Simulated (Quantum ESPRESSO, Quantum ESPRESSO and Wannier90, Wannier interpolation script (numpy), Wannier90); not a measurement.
## MnAu: intrinsic Hall effects

How large a transverse current does the Berry curvature of MnAu drive, and how does it follow the filling?

Main program and level: Quantum ESPRESSO and Wannier90; PBE, plane waves, spinors with spin–orbit coupling; Wannier interpolation.

Report form: the programs' logs are mostly left out.

### 1. Set-up

The structure is tetragonal, space group P4/mmm (No. 123). The conventional cell has a = 3.189 Å, b = 3.189 Å, c = 3.310 Å, α = 90.00°, β = 90.00°, γ = 90.00°. Nearest to Mn lie 8 Au at 2.80 Å. Au has 8 Mn at 2.80 Å nearest. Farther neighbours are not listed.

The cell is taken from the Materials Project. The cell comes from a database of computed structures and need not be a phase that has been made.

### 2. Self-consistent run

Anomalous and spin Hall currents need spin–orbit coupling here, so the states are spinors from the start. The run fixes the density and the energy scale for the windows of the Wannier step. With the coupling on, the direction of the moments lowers the symmetry and decides which components may be finite.

Starting order: parallel moments, majority spin along (1.00, 0.00, 0.00).

Input file scf.in:

```
&control
  calculation = 'scf', prefix = 'w', outdir = './tmp', pseudo_dir = './pseudo'
/
&system
  ibrav = 0, nat = 2, ntyp = 2
  ecutwfc = 82
  occupations = 'smearing', smearing = 'fd', degauss = 0.003675
  nbnd = 55
  noncolin = .true., lspinorb = .true.
  starting_magnetization(1) = 0.350, angle1(1) = 90.0000, angle2(1) = 0.0000
/
&electrons
  conv_thr = 1e-09, mixing_beta = 0.4, mixing_mode = 'plain', electron_maxstep = 100
/
CELL_PARAMETERS angstrom
 3.18872500 0.00000000 0.00000000
 0.00000000 3.18872500 0.00000000
 0.00000000 0.00000000 3.30986300
ATOMIC_SPECIES
 Mn 1.0 Mn.upf
 Au 1.0 Au.upf
ATOMIC_POSITIONS crystal
 Mn 0.50000000 0.50000000 0.50000000
 Au 0.00000000 0.00000000 0.00000000
K_POINTS automatic
 7 7 6 0 0 0
```

Command:

```bash
> OMP_NUM_THREADS=1 mpirun -n 4 pw.x -nk 4 -in scf.in > scf.out
```

It took 83 s on 4 MPI ranks of Intel Xeon Platinum 8375C at 2.90GHz (Ice Lake), shared host.

This step gave:

```yaml
fermi_energy: 17.10 eV
magnetization: 4.17, 0, 0 μB
absolute_magnetization: 4.34 μB
```

Spin moment in the sphere by atom:

```
atom  x (μB)  y (μB)  z (μB)  size
 Mn1    4.00    0.00    0.00  4.00
 Au2    0.09    0.00    0.00  0.09
```

The run ends ferromagnetic, in the typed pattern.

### 3. Reference path

A path that lies mostly off the mesh serves as the test of the interpolation.

Input file bands.in:

```
&control
  calculation = 'bands', prefix = 'w', outdir = './tmp', pseudo_dir = './pseudo', verbosity = 'low'
/
&system
  ibrav = 0, nat = 2, ntyp = 2
  ecutwfc = 82
  occupations = 'smearing', smearing = 'fd', degauss = 0.003675
  nbnd = 55
  noncolin = .true., lspinorb = .true.
  starting_magnetization(1) = 0.350, angle1(1) = 90.0000, angle2(1) = 0.0000
/
&electrons
  conv_thr = 1e-09, mixing_beta = 0.4, mixing_mode = 'plain', electron_maxstep = 100, diago_full_acc = .true.
/
CELL_PARAMETERS angstrom
 3.18872500 0.00000000 0.00000000
 0.00000000 3.18872500 0.00000000
 0.00000000 0.00000000 3.30986300
ATOMIC_SPECIES
 Mn 1.0 Mn.upf
 Au 1.0 Au.upf
ATOMIC_POSITIONS crystal
 Mn 0.50000000 0.50000000 0.50000000
 Au 0.00000000 0.00000000 0.00000000
K_POINTS crystal_b
6
 0.00000000 0.00000000 0.00000000 10
 0.00000000 0.50000000 0.00000000 10
 0.50000000 0.50000000 0.00000000 10
 0.00000000 0.00000000 0.00000000 10
 0.00000000 0.00000000 0.50000000 10
 0.00000000 0.50000000 0.50000000 10
```

Command:

```bash
> OMP_NUM_THREADS=1 mpirun -n 4 pw.x -nk 4 -in bands.in > bands.out
```

Run time: 28 s. Hardware: 4 MPI ranks; 1.8 min of CPU time.

### 4. Non-self-consistent run

This interface needs every point of a uniform mesh, without symmetry, and many empty states for the outer window.

Input file nscf.in:

```
&control
  calculation = 'nscf', prefix = 'w', outdir = './tmp', pseudo_dir = './pseudo', verbosity = 'low'
/
&system
  ibrav = 0, nat = 2, ntyp = 2
  ecutwfc = 82
  occupations = 'smearing', smearing = 'fd', degauss = 0.003675
  nbnd = 90
  noncolin = .true., lspinorb = .true.
  starting_magnetization(1) = 0.350, angle1(1) = 90.0000, angle2(1) = 0.0000
  nosym = .true., noinv = .true.
/
&electrons
  conv_thr = 1e-09, mixing_beta = 0.4, mixing_mode = 'plain', electron_maxstep = 100, diago_full_acc = .true.
/
CELL_PARAMETERS angstrom
 3.18872500 0.00000000 0.00000000
 0.00000000 3.18872500 0.00000000
 0.00000000 0.00000000 3.30986300
ATOMIC_SPECIES
 Mn 1.0 Mn.upf
 Au 1.0 Au.upf
ATOMIC_POSITIONS crystal
 Mn 0.50000000 0.50000000 0.50000000
 Au 0.00000000 0.00000000 0.00000000
K_POINTS crystal
64
 0.0000000000 0.0000000000 0.0000000000 0.01562500
 0.0000000000 0.0000000000 0.2500000000 0.01562500
 0.0000000000 0.0000000000 0.5000000000 0.01562500
 ... (the rest of the uniform mesh)
```

Command:

```bash
> OMP_NUM_THREADS=1 mpirun -n 4 pw.x -nk 4 -in nscf.in > nscf.out
```

It took 66 s on 4 MPI ranks; 4.4 min of CPU time.

### 5. The interface to Wannier90

Overlaps between neighbouring points give spreads and the position operator; the spin matrices serve the spin current.

Input file pw2wan.in:

```
&inputpp
  outdir = './tmp', prefix = 'w', seedname = 'w'
  write_mmn = .true., write_amn = .true., write_spn = .true., spn_formatted = .true.
/
```

Command:

```bash
> OMP_NUM_THREADS=1 mpirun -n 4 pw2wannier90.x -in pw2wan.in > pw2wannier90.out
```

It took 19 s on 4 MPI ranks.

### 6. Wannier90

The subspace is chosen for smoothness across the zone with the frozen states kept; with no localisation steps the functions are the projections of the trial orbitals on that subspace.

Input file w.win:

```
num_wann = 36
num_bands = 74
exclude_bands = 1-16
dis_win_max = 55.31
dis_froz_max = 20.1
dis_num_iter = 100
dis_conv_tol = 1e-7
dis_mix_ratio = 0.8
num_iter = 0
conv_tol = 1e-6
conv_window = 4
num_print_cycles = 50
guiding_centres = true
spinors = true
spn_formatted = true
write_u_matrices = true
begin projections
f=0.500000,0.500000,0.500000:s;p;d
f=0.000000,0.000000,0.000000:s;p;d
end projections
begin unit_cell_cart
ang
 3.18872500 0.00000000 0.00000000
 0.00000000 3.18872500 0.00000000
 0.00000000 0.00000000 3.30986300
end unit_cell_cart
begin atoms_frac
Mn 0.50000000 0.50000000 0.50000000
Au 0.00000000 0.00000000 0.00000000
end atoms_frac
mp_grid = 4 4 4
begin kpoints
 0.0000000000 0.0000000000 0.0000000000
 0.0000000000 0.0000000000 0.2500000000
 0.0000000000 0.0000000000 0.5000000000
 ... (the rest of the uniform mesh)
end kpoints
```

Command:

```bash
> OMP_NUM_THREADS=1 mpirun -n 4 wannier90.x w > wannier90.out
```

Numbers from this step:

```
gauge-invariant spread : 25.38 Å²
diagonal spread        : 2.57e-4 Å²
off-diagonal spread    : 18.78 Å²
total spread           : 44.16 Å²
```

### 7. Check of the interpolation

Before any sum the model is held against the path.

Input file w.win:

```
(the same file with)
geninterp = true
```

Command:

```bash
> OMP_NUM_THREADS=1 postw90.x w > geninterp.out
```

Wannier model against the run's bands. Electronic bands along the path, in eV, zero at the Fermi level; # counts the bands kept:

```
  point    #14    #15    #16    #17    #18   #19   #20   #21
      Γ  -1.63  -1.55   0.89   1.04   1.87  1.92  1.97  5.84
halfway  -2.29  -1.94   0.56   0.70   1.05  1.19  1.71  2.13
      X  -2.39  -1.92  -1.83  -1.40   0.17  0.52  0.73  1.49
halfway  -1.87  -1.86  -1.43  -1.11   0.79  0.87  1.31  1.72
      M  -1.09  -1.04  -1.04  -0.26  -0.26  1.44  1.93  1.94
halfway  -2.46  -1.52   0.41   0.77   0.93  1.05  1.90  3.19
      Γ  -1.63  -1.55   0.89   1.04   1.87  1.92  1.97  5.84
halfway  -2.22  -1.96   0.44   0.51   1.13  1.22  1.45  1.75
      Z  -2.35  -2.33  -2.27  -1.67   0.10  0.75  0.75  1.57
halfway  -1.88  -1.75  -1.70  -1.34   0.71  0.78  1.43  1.75
      R  -1.34  -1.24  -1.07  -0.70  -0.35  1.20  1.87  1.97
```

The same for DFT:

```
point    #14    #15    #16    #17    #18   #19   #20   #21
    Γ  -1.63  -1.55   0.89   1.04   1.87  1.92  1.97  4.97
    X  -2.39  -1.92  -1.83  -1.40   0.17  0.52  0.73  1.49
    M  -1.09  -1.04  -1.04  -0.26  -0.26  1.44  1.93  1.94
    Γ  -1.63  -1.55   0.89   1.04   1.87  1.92  1.97  4.97
    Z  -2.35  -2.33  -2.27  -1.67   0.10  0.75  0.75  1.57
    R  -1.34  -1.24  -1.07  -0.70  -0.35  1.20  1.87  1.97
```

Numbers from this step:

* miss along the path near the Fermi energy, r.m.s.: 0.0149 eV
* miss along the path near the Fermi energy, largest: 0.0839 eV

### 8. Hall conductivity by postw90

postw90 sums the same curvature point by point at zero temperature, here on a coarse mesh as a check of size and sign.

Input file w.win:

```
(the same file with)
berry = true
berry_task = ahc
berry_kmesh = 16 16 16
berry_curv_adpt_kmesh = 5
berry_curv_adpt_kmesh_thresh = 50
fermi_energy_min = 16.1031
fermi_energy_max = 18.1031
fermi_energy_step = 0.1
```

Command:

```bash
> OMP_NUM_THREADS=1 mpirun -n 4 postw90.x w > ahc.out
```

T = 0 K, mesh [16, 16, 16]. Table of anomalous Hall conductivity, yz by shift of the Fermi energy, zero at the Fermi energy typed for the model:

```
shift of the Fermi energy (eV)  anomalous Hall conductivity, yz (S/cm)
                        -1.000                                     254
                        -0.900                                    84.6
                        -0.800                                   -71.2
                        -0.700                                    -205
                        -0.600                                    -357
                        -0.500                                    -301
                        -0.400                                    -361
                        -0.300                                    -489
                        -0.200                                    -402
                        -0.100                                    -402
                         0.000                                    -296
                         0.100                                    -176
                         0.200                                    -8.5
                         0.300                                    -182
                         0.400                                    -130
                         0.500                                    -187
                         0.600                                    -173
                         0.700                                    -161
                         0.800                                    -383
                         0.900                                    -246
                         1.000                                     3.9
```

The scan is centred on the Fermi energy typed for the model. At zero temperature and on this coarse mesh it is a rough check: at zero shift it gives (-296, 0, 0) S/cm, and the dense sum at 300 K, made further on, gives (-223, 0, 0) at a Fermi energy moved by +20 meV.

(Continued in part 2 of 2.)

[Logs and program files are shortened in this print: banners, set-up blocks, solver, clock and traceback lines can be left out without a mark of their own.]

[Logs are printed without paths, hosts, clocks, repeated set-up lines and the standing remarks that a program may print on its own settings, such as how far it seeks lower states.]

[Hosts, paths, dates, database ids (printed as entryN), source tags and the programs' standing remarks are cut or masked in the printed files.]

[Where a cell is said to come from a database of computed structures, the database is the Materials Project.]

[Lattice constants of own cells that a recipe calls measured were typed without a cited source.]

[This study's Quantum ESPRESSO runs used version 7.5.]
